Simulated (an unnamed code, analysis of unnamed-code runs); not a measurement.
# AlP (F-43m): V_Al, q = 0

Wanted: the geometry of V_Al at charge 0 in AlP (F-43m), and the states that it brings. We take a cell of 64 host atoms with 1 Al taken out.

Method: plane-wave PAW DFT, PBE; relaxation and single points of a defect supercell, in the unnamed code.

## Step 1: Starting point

The cell holds 63 atoms: 31 Al and 32 P. Its edges and angles: a = 11.014 Å, b = 11.014 Å, c = 11.014 Å, α = 90.0°, β = 90.0°, γ = 90.0°. It derives from AlP (space group F-43m). Nearest the centre at fractional (0.500, 0.500, 0.500): P8 at 2.38 Å, P31 at 2.38 Å, P53 at 2.38 Å, P46 at 2.38 Å, Al27 at 3.89 Å, Al28 at 3.89 Å, Al19 at 3.89 Å, Al12 at 3.89 Å.

Coordinates:

```xyz
63
Lattice="11.0145 0.0000 0.0000 0.0000 0.0000 -11.0145 0.0000 11.0145 0.0000" Properties=species:S:1:pos:R:3 pbc="T T T"
Al    0.0000    0.0000    0.0000
Al    0.0000    2.7536   -2.7536
Al    2.7536    2.7536    0.0000
Al    2.7536    0.0000   -2.7536
P     1.3768    4.1304   -1.3768
P     1.3768    1.3768   -4.1304
P     4.1304    1.3768   -1.3768
P     4.1304    4.1304   -4.1304
Al    0.0000    5.5072    0.0000
Al    0.0000    8.2608   -2.7536
Al    2.7536    8.2608    0.0000
Al    2.7536    5.5072   -2.7536
P     1.3768    9.6376   -1.3768
P     1.3768    6.8840   -4.1304
P     4.1304    6.8840   -1.3768
P     4.1304    9.6376   -4.1304
Al    0.0000    0.0000   -5.5072
Al    0.0000    2.7536   -8.2608
Al    2.7536    2.7536   -5.5072
Al    2.7536    0.0000   -8.2608
P     1.3768    4.1304   -6.8840
P     1.3768    1.3768   -9.6376
P     4.1304    1.3768   -6.8840
P     4.1304    4.1304   -9.6376
Al    0.0000    5.5072   -5.5072
Al    0.0000    8.2608   -8.2608
Al    2.7536    8.2608   -5.5072
Al    2.7536    5.5072   -8.2608
P     1.3768    9.6376   -6.8840
P     1.3768    6.8840   -9.6376
P     4.1304    6.8840   -6.8840
P     4.1304    9.6376   -9.6376
Al    5.5072    0.0000    0.0000
Al    5.5072    2.7536   -2.7536
Al    8.2608    2.7536    0.0000
Al    8.2608    0.0000   -2.7536
P     6.8840    4.1304   -1.3768
P     6.8840    1.3768   -4.1304
P     9.6376    1.3768   -1.3768
P     9.6376    4.1304   -4.1304
Al    5.5072    5.5072    0.0000
Al    5.5072    8.2608   -2.7536
Al    8.2608    8.2608    0.0000
Al    8.2608    5.5072   -2.7536
P     6.8840    9.6376   -1.3768
P     6.8840    6.8840   -4.1304
P     9.6376    6.8840   -1.3768
P     9.6376    9.6376   -4.1304
Al    5.5072    0.0000   -5.5072
Al    5.5072    2.7536   -8.2608
Al    8.2608    2.7536   -5.5072
Al    8.2608    0.0000   -8.2608
P     6.8840    4.1304   -6.8840
P     6.8840    1.3768   -9.6376
P     9.6376    1.3768   -6.8840
P     9.6376    4.1304   -9.6376
Al    5.5072    8.2608   -8.2608
Al    8.2608    8.2608   -5.5072
Al    8.2608    5.5072   -8.2608
P     6.8840    9.6376   -6.8840
P     6.8840    6.8840   -9.6376
P     9.6376    6.8840   -6.8840
P     9.6376    9.6376   -9.6376
```

Screening for the image-charge correction: ε∞ = 8.12, ε0 = 10.38, from a response run on this crystal (DFPT, PBE) at that run's own cell.

The cell's shortest repeat is 11.0 Å.

The run is spin-polarised, with the moment locked to 3 μB.

## Step 2: Geometry, PBE

Random displacements of about 0.05 Å break the site symmetry at the start, so that the relaxation can reach a distorted minimum if there is one. Forces are taken at the zone centre alone. The moment is locked at 3 μB to get this spin state; other moments, where tried, are runs of their own.

Contents of q0_M3.relax_smeared/input.yaml:

```yaml
crystal:
  lattice:
    - [5.50722538, 0.0, 0.0]
    - [0.0, 0.0, -5.50722538]
    - [0.0, 5.50722538, 0.0]
  atoms:
    - { symbol: Al, position: [0.0, 0.0, 0.0] }
    - { symbol: Al, position: [0.0, 0.5, 0.5] }
    - { symbol: Al, position: [0.5, 0.0, 0.5] }
    - { symbol: Al, position: [0.5, 0.5, 0.0] }
    - { symbol: P, position: [0.25, 0.25, 0.75] }
    - { symbol: P, position: [0.25, 0.75, 0.25] }
    - { symbol: P, position: [0.75, 0.25, 0.25] }
    - { symbol: P, position: [0.75, 0.75, 0.75] }
  supercell: [2, 2, 2]
  defects: [{ vacancy: 56 }]
basis:
  ecutwfc: 420
  xc_grid: 2
hamiltonian:
  xc: pbe
kpoints:
  mp_grid: { grid: [1, 1, 1] }
magnetization:
  spin_polarized: true
  initial_magnetization: 3
  spin_locking: { lock_magnetization: hard }
scf:
  occupations: { method: fermi_dirac, width: 0.01 }
  max_iter: 100
output:
  forces: true
  charged_corrections: { epsilon: 8.12, static_epsilon: 10.38 }
relax:
  f_tol: 0.01
  max_steps: 80
  random_displacement: { amplitude: 0.05, seed: 2784 }
checkpoint:
  write: "../q0_M3.relax_smeared.run"
  compress: false
  write_wavefunctions: true
  write_every: 100000
```

Command:

```bash
$ dft run input.yaml --threads 4 --pin off --max-ram 7536MiB --backend cpu --events-out ev --progress --plain --runs-dir out
```

Numbers of over 12 decimals in the logs are rounded to 6 here.

The log of the run:

```text
[... repeated set-up lines and file paths are left out, and long positions are rounded to six places ...]
Engine: dft, aarch64-unknown-linux-gnu
Pseudopotentials: kind: paw
Pseudopotential: Al, paw, valence charge 3, recommended cutoff 420 eV (normal), Al.paw
Pseudopotential: P, paw, valence charge 5, recommended cutoff 420 eV (normal), P.paw
Functional definition: PBE
  parameter kappa = 0.804
  parameter beta = 0.066725
  exchange = pbe_x(kappa = kappa, mu = beta*pi^2/3)
  correlation = pbe_c(beta = beta)
Crystal: 63 atoms, lattice volume = 1336.253 Å³
Basis set: ecut = 420 eV, 26001 PW (Γ), exchange–correlation on 150×150×150 points (8 copies of the dense FFT grid, shifted against one another)
Bands: 191, of which v1, the nominal top of the filled ones, is band 127 counted from 1 (126 counted from 0)
Symmetry: 1 space group operations
k-points: 1
Non-local potential: Al, projectors of the file, l = 0: 2, l = 1: 2, l = 2: 1
Non-local potential: P, projectors of the file, l = 0: 2, l = 1: 2, l = 2: 2
PAW form: soft (Blöchl's): semilocal exchange-correlation on the pseudo side does not see the compensation charge
PAW one-centre angular grid: Al, 110 points (default); XC on 64 Gauss nodes
PAW one-centre angular grid: P, 110 points (default); XC on 64 Gauss nodes
Initial density: superposition of atomic densities (chi_scale 0.1, normalization cell)
Starting moments: Σ|m| = 3 μB on 63 of 63 sites
Initial wavefunctions: pseudopotential atomic-orbital guess
Functional: x = pbe(κ = 0.804, μ = 0.219515), c = pbe(β = 0.066725)
SCF iter   1: F=—  HF=-40886.665806 eV  |F-HF|=—  |Δ(HF+E_count)|=         —  Δρ=2.37e-2 (↑2.36e-2 ↓2.37e-2)  dr2=4.07e1  dr2_m=2.47e-1  M=3.000 μB ∫|m|=3.005 μB  β_m=0.30  ethr=3.10e-3  ⟨swp⟩=9.0  Hψ=2125  notcnv=0  defer=68
preconditioner: auto → Resta (q_TF=auto, 2.067 Å⁻¹)  ε∞=4.5  [insulator: Δε(μ)=0.717 eV  Ē_g=8.670 eV  σ=0.010 eV  W_gap=1.00  n_scr=202 (ndim 8)  ℏωp=16.2 eV  f_vac=0.000  D(μ)=0.00/eV (n_scr^D=0)  ε∞_Penn≈4.5]
spin=Collinear: Resta preconditioning applied to the charge; magnetization (m = ρ↑ − ρ↓) channel mixes plain (no charge-response kernel on spin).
SCF iter   2: F=—  HF=-40880.474049 eV  |F-HF|=—  |Δ(HF+E_count)|=    6.19e0  Δρ=1.68e-2 (↑1.68e-2 ↓1.68e-2)  dr2=1.89e1  dr2_m=1.24e-1  M=3.000 μB ∫|m|=3.008 μB  β_m=0.62  ethr=3.10e-3  ⟨swp⟩=2.0  Hψ=591  notcnv=0  defer=117
SCF iter   3: F=—  HF=-40876.041876 eV  |F-HF|=—  |Δ(HF+E_count)|=    4.43e0  Δρ=2.84e-3 (↑2.74e-3 ↓2.84e-3)  dr2=3.74e-1  dr2_m=4.36e-3  M=3.000 μB ∫|m|=3.142 μB  β_m=0.78  ethr=3.10e-3  ⟨swp⟩=3.0  Hψ=539  notcnv=0  defer=117
SCF iter   4: F=—  HF=-40876.143080 eV  |F-HF|=—  |Δ(HF+E_count)|=   1.01e-1  Δρ=5.17e-4 (↑5.17e-4 ↓5.05e-4)  dr2=3.18e-2  dr2_m=8.05e-5  M=3.000 μB ∫|m|=3.197 μB  β_m=0.81  ethr=1.48e-4  ⟨swp⟩=2.5  Hψ=596  notcnv=0  defer=117
SCF iter   5: F=—  HF=-40876.156796 eV  |F-HF|=—  |Δ(HF+E_count)|=   1.37e-2  Δρ=2.33e-4 (↑2.23e-4 ↓2.33e-4)  dr2=5.46e-3  dr2_m=1.78e-5  M=3.000 μB ∫|m|=3.208 μB  β_m=0.90  ethr=1.26e-5  ⟨swp⟩=3.0  Hψ=495  notcnv=0  defer=117
SCF iter   6: F=—  HF=-40876.161340 eV  |F-HF|=—  |Δ(HF+E_count)|=   4.54e-3  Δρ=7.35e-5 (↑7.07e-5 ↓7.35e-5)  dr2=4.18e-4  dr2_m=3.98e-7  M=3.000 μB ∫|m|=3.209 μB  β_m=0.95  ethr=2.16e-6  ⟨swp⟩=2.5  Hψ=467  notcnv=0  defer=117
SCF iter   7: F=—  HF=-40876.161159 eV  |F-HF|=—  |Δ(HF+E_count)|=   1.82e-4  Δρ=1.63e-5 (↑1.53e-5 ↓1.63e-5)  dr2=3.23e-5  dr2_m=7.97e-8  M=3.000 μB ∫|m|=3.210 μB  β_m=0.87  ethr=1.65e-7  ⟨swp⟩=2.0  Hψ=581  notcnv=0  defer=117
SCF iter   8: F=-40876.161168 eV  HF=-40876.161168 eV  |F-HF|=4.82e-7  |Δ(HF+E_count)|=   9.15e-6  Δρ=3.68e-6 (↑3.39e-6 ↓3.68e-6)  dr2=1.29e-6  dr2_m=1.04e-8  M=3.000 μB ∫|m|=3.210 μB  ethr=9.88e-10  ⟨swp⟩=3.0  Hψ=1308  notcnv=0
SCF 1 converged in 8 iterations: F = -40876.161168 eV  dr2 = 1.29e-6
  greatest PAW one-centre occupation: 0.800 electrons in one spin orbital (limit 2), on the P atom at site 45 (counted from 0), in its partial waves of l = 0
relax step   1: F+E_penalty+E_count = -40876.16116828 eV  Δ(F+E_penalty+E_count) = +0.000e0 eV  max|allowed force component| = 9.260e-1 eV/Å  Δτ_max = 0.0000 Å  (8 SCF iters, dr2 threshold 2.50e-6 eV, accepted)
[... the SCF cycles and remarks between the steps are left out from here to the last step ...]
relax step   2: F+E_penalty+E_count = -40876.85310502 eV  Δ(F+E_penalty+E_count) = -6.919e-1 eV  max|allowed force component| = 3.092e-1 eV/Å  Δτ_max = 0.0659 Å  (6 SCF iters, dr2 threshold 5.36e-5 eV, accepted)
relax step   3: F+E_penalty+E_count = -40876.92463122 eV  Δ(F+E_penalty+E_count) = -7.153e-2 eV  max|allowed force component| = 5.788e-2 eV/Å  Δτ_max = 0.0846 Å  (6 SCF iters, dr2 threshold 5.98e-6 eV, accepted)
relax step   4: F+E_penalty+E_count = -40876.93199151 eV  Δ(F+E_penalty+E_count) = -7.360e-3 eV  max|allowed force component| = 1.616e-2 eV/Å  Δτ_max = 0.0387 Å  (6 SCF iters, dr2 threshold 2.09e-7 eV, accepted)
SCF iter   1: F=—  HF=-40876.932818 eV  |F-HF|=—  |Δ(HF+E_count)|=         —  Δρ=3.71e-5 (↑3.65e-5 ↓3.71e-5)  dr2=1.37e-4  dr2_m=1.18e-6  M=3.000 μB ∫|m|=3.213 μB  β_m=0.30  ethr=3.27e-7  ⟨swp⟩=4.5  Hψ=890  notcnv=0  defer=117
SCF iter   2: F=—  HF=-40876.932794 eV  |F-HF|=—  |Δ(HF+E_count)|=   2.33e-5  Δρ=2.60e-5 (↑2.59e-5 ↓2.60e-5)  dr2=5.60e-5  dr2_m=6.04e-7  M=3.000 μB ∫|m|=3.213 μB  β_m=0.59  ethr=5.41e-8  ⟨swp⟩=1.5  Hψ=441  notcnv=0  defer=117
SCF iter   3: F=—  HF=-40876.932195 eV  |F-HF|=—  |Δ(HF+E_count)|=   6.00e-4  Δρ=6.30e-6 (↑6.05e-6 ↓6.30e-6)  dr2=3.11e-6  dr2_m=4.63e-8  M=3.000 μB ∫|m|=3.213 μB  β_m=0.78  ethr=2.21e-8  ⟨swp⟩=2.0  Hψ=423  notcnv=0  defer=117
SCF iter   4: F=—  HF=-40876.932194 eV  |F-HF|=—  |Δ(HF+E_count)|=   4.04e-8  Δρ=1.37e-6 (↑1.37e-6 ↓1.36e-6)  dr2=2.86e-7  dr2_m=2.95e-9  M=3.000 μB ∫|m|=3.213 μB  β_m=0.78  ethr=1.23e-9  ⟨swp⟩=2.0  Hψ=497  notcnv=0  defer=117
SCF iter   5: F=-40876.932194 eV  HF=-40876.932194 eV  |F-HF|=6.32e-9  |Δ(HF+E_count)|=   2.41e-9  Δρ=6.63e-7 (↑5.70e-7 ↓6.63e-7)  dr2=2.90e-8  dr2_m=5.89e-10  M=3.000 μB ∫|m|=3.213 μB  ethr=3.95e-11  ⟨swp⟩=4.5  Hψ=1041  notcnv=0
SCF 5 converged in 5 iterations: F = -40876.932194 eV  dr2 = 2.90e-8
relax step   5: F+E_penalty+E_count = -40876.93219450 eV  Δ(F+E_penalty+E_count) = -2.030e-4 eV  max|allowed force component| = 7.673e-4 eV/Å  Δτ_max = 0.0017 Å  (5 SCF iters, accepted)
NSCF: frozen V_eff on 1 k-points
the band table was solved once a step of the walk had ended and its energy, with any forces and stress, was formed, with the checks that follow a solve (2417 applications of the Hamiltonian). They found nothing against the state; [...]
SCF converged after 5 iterations
Magnetization: 3.0000 μB (128.0000 up, 125.0000 down)
Absolute magnetization: 3.2175 μB (∫|ρ↑−ρ↓|, with the PAW one-centre terms)
Spin contamination: 0.0118 ħ² per cell (⟨S²⟩ above its minimum at these occupations)
Per-site moments (μB) at R_I (Å): [(0.000275695, 0.983244), (-0.000607929, 0.981810), (-0.000608091, 0.981808), [... 60 left out ...]
Free energy (F): -40876.932194 eV
Harris-Foulkes:  -40876.932194 eV  (|F-HF|=6.32e-9)
Internal energy: -40876.932194 eV  (E = F + TS)
E sigma→0 (E₀):  -40876.932194 eV
Fermi energy:    5.052077 (↑ 5.564125, ↓ 4.939506) eV
--- Per-component energies (eV) ---
  E_band       = 78.051081
  E_kinetic    = 2962.338678
  E_local      = -2786.215414  (includes V_loc(G=0)·N_el)
  E_nonlocal   = 1409.914992
  E_hartree    = 844.409291
  E_xc         = -3198.942660
  E_vxc        = -2839.022059  (∫ρ·V_xc dr)
  E_paw        = -32711.221171  (= ΣΔE_a)
  E_vpaw       = -357.783613  (= ΣTr[D̂ρ^β])
  E_aug_tail   = 0.000032  (compensation charges beyond the density's cutoff)
  E_ewald      = -7397.215942
  E_smearing   = -0.000000  (= −TS)
  E_closure    = -0.000000  (closes the sum)
  Σ components = -40876.932194   (vs F -40876.932194, Δ=0.00e0)
--- Forces (eV/Å), atoms counted from 1 ---
  atom   1  Al    -0.00004760    -0.00012234    -0.00008080
  atom   2  Al    -0.00033080    -0.00005994    -0.00008777
  [... 5 atoms left out ...]
  atom   8  P      0.00021575     0.00016856    -0.00029517
  [... 3 atoms left out ...]
  atom  12  Al     0.00004008    -0.00023162    -0.00017090
  [... 6 atoms left out ...]
  atom  19  Al     0.00003005     0.00016227     0.00076739
  [... 7 atoms left out ...]
  atom  27  Al     0.00004659    -0.00014115    -0.00026660
  atom  28  Al     0.00004996     0.00071045     0.00007585
  [... 2 atoms left out ...]
  atom  31  P      0.00020141    -0.00029145     0.00027881
  [... 12 atoms left out ...]
  atom  44  Al     0.00003709    -0.00005172     0.00007056
  [... 1 atom left out ...]
  atom  46  P      0.00008723     0.00012974     0.00019698
  [... 3 atoms left out ...]
  atom  50  Al     0.00052959     0.00000784     0.00001436
  [... 2 atoms left out ...]
  atom  53  P     -0.00017190     0.00004622     0.00006469
  [... 10 atoms left out ...]
  max |Σ_I F_I| component: 1.01e-5 eV/Å
--- Band table (eV) ---
  k-point 0 ↑: bands = ["-6.6884", "-5.8567", "-5.8567", "-5.8553", [... 183 left out ...] "10.6528", "10.6601", "10.6601", "10.6602"]
  k-point 0 ↓: bands = ["-6.6507", "-5.8332", "-5.8332", "-5.8091", [... 183 left out ...] "10.6730", "10.6735", "10.6735", "10.6735"]
--- Relaxed structure (5 steps of the walk, 5 accepted, 0 SCFs on fresh bases) ---
  F+E_penalty+E_count = -40876.93219450 eV   max|allowed force component| = 7.673e-4 eV/Å
  atoms:
    - { symbol: Al, position: [0.000165, 0.000253, 0.000540] }
    - { symbol: Al, position: [0.000203, 0.250305, 0.250598] }
    [... 5 atoms left out ...]
    - { symbol: P, position: [0.372150, 0.372239, 0.372522] }
    [... 3 atoms left out ...]
    - { symbol: Al, position: [0.250902, 0.250982, 0.501320] }
    [... 6 atoms left out ...]
    - { symbol: Al, position: [0.250900, 0.501043, 0.251270] }
    [... 7 atoms left out ...]
    - { symbol: Al, position: [0.250899, 0.499473, 0.749809] }
    - { symbol: Al, position: [0.250896, 0.749526, 0.499752] }
    [... 2 atoms left out ...]
    - { symbol: P, position: [0.372147, 0.628274, 0.628555] }
    [... 12 atoms left out ...]
    - { symbol: Al, position: [0.749422, 0.250999, 0.499763] }
    [... 1 atom left out ...]
    - { symbol: P, position: [0.628148, 0.372274, 0.628520] }
    [... 3 atoms left out ...]
    - { symbol: Al, position: [0.499384, 0.749518, 0.251275] }
    [... 2 atoms left out ...]
    - { symbol: P, position: [0.628166, 0.628257, 0.372538] }
    [... 10 atoms left out ...]
```

It took 44 s on 4 threads of Arm Neoverse V2, shared host; peak memory 1.7 GiB.

Relaxation path:

```tsv
step	energy less that of the first step (eV)	largest force component (eV/Å)
1	0.0000	0.9260
2	-0.6919	0.3092
3	-0.7635	0.0579
4	-0.7708	0.0162
5	-0.7710	0.0008
```

The atoms that moved most (Å, from the sites as typed, ahead of the random displacement, the mean shift of all atoms taken out):

```tsv
atom	dx	dy	dz	length
P31	-0.033	0.033	-0.033	0.058
P8	-0.033	-0.033	0.033	0.058
P53	0.033	-0.033	-0.033	0.057
P46	0.033	0.033	0.033	0.057
Al44	-0.008	-0.009	-0.008	0.014
Al19	0.008	0.008	-0.009	0.014
Al58	-0.008	-0.008	-0.008	0.014
Al50	-0.009	0.008	0.008	0.014
```

The largest force component ends at 0.0008 eV/Å, within the tolerance of 0.01 eV/Å. The energy fell by 0.77 eV, counted from the randomly displaced start.

The atoms nearest to the centre after the run:

```tsv
atom	distance (Å)
P8	2.436
P53	2.441
P46	2.444
P31	2.446
Al34	3.877
Al19	3.877
Al12	3.880
Al51	3.880
Al50	3.881
Al44	3.882
Al28	3.884
Al42	3.885
Al27	3.886
Al59	3.886
Al58	3.888
Al57	3.889
```

(Part 1 of 2 ends here.)

[Logs are printed without paths, hosts, clocks, repeated set-up lines and the standing remarks that a program may print on its own settings, such as how far it seeks lower states.]

[Hosts, paths, dates, database ids (printed as entryN), source tags and the programs' standing remarks are cut or masked in the printed files.]

[A defect's name tells the site on which it was built; relaxed atoms can leave that site.]

[For some hosts the program warned that the k-mesh of the response run may be too coarse for force constants and the static dielectric constant; such warnings are not shown here.]
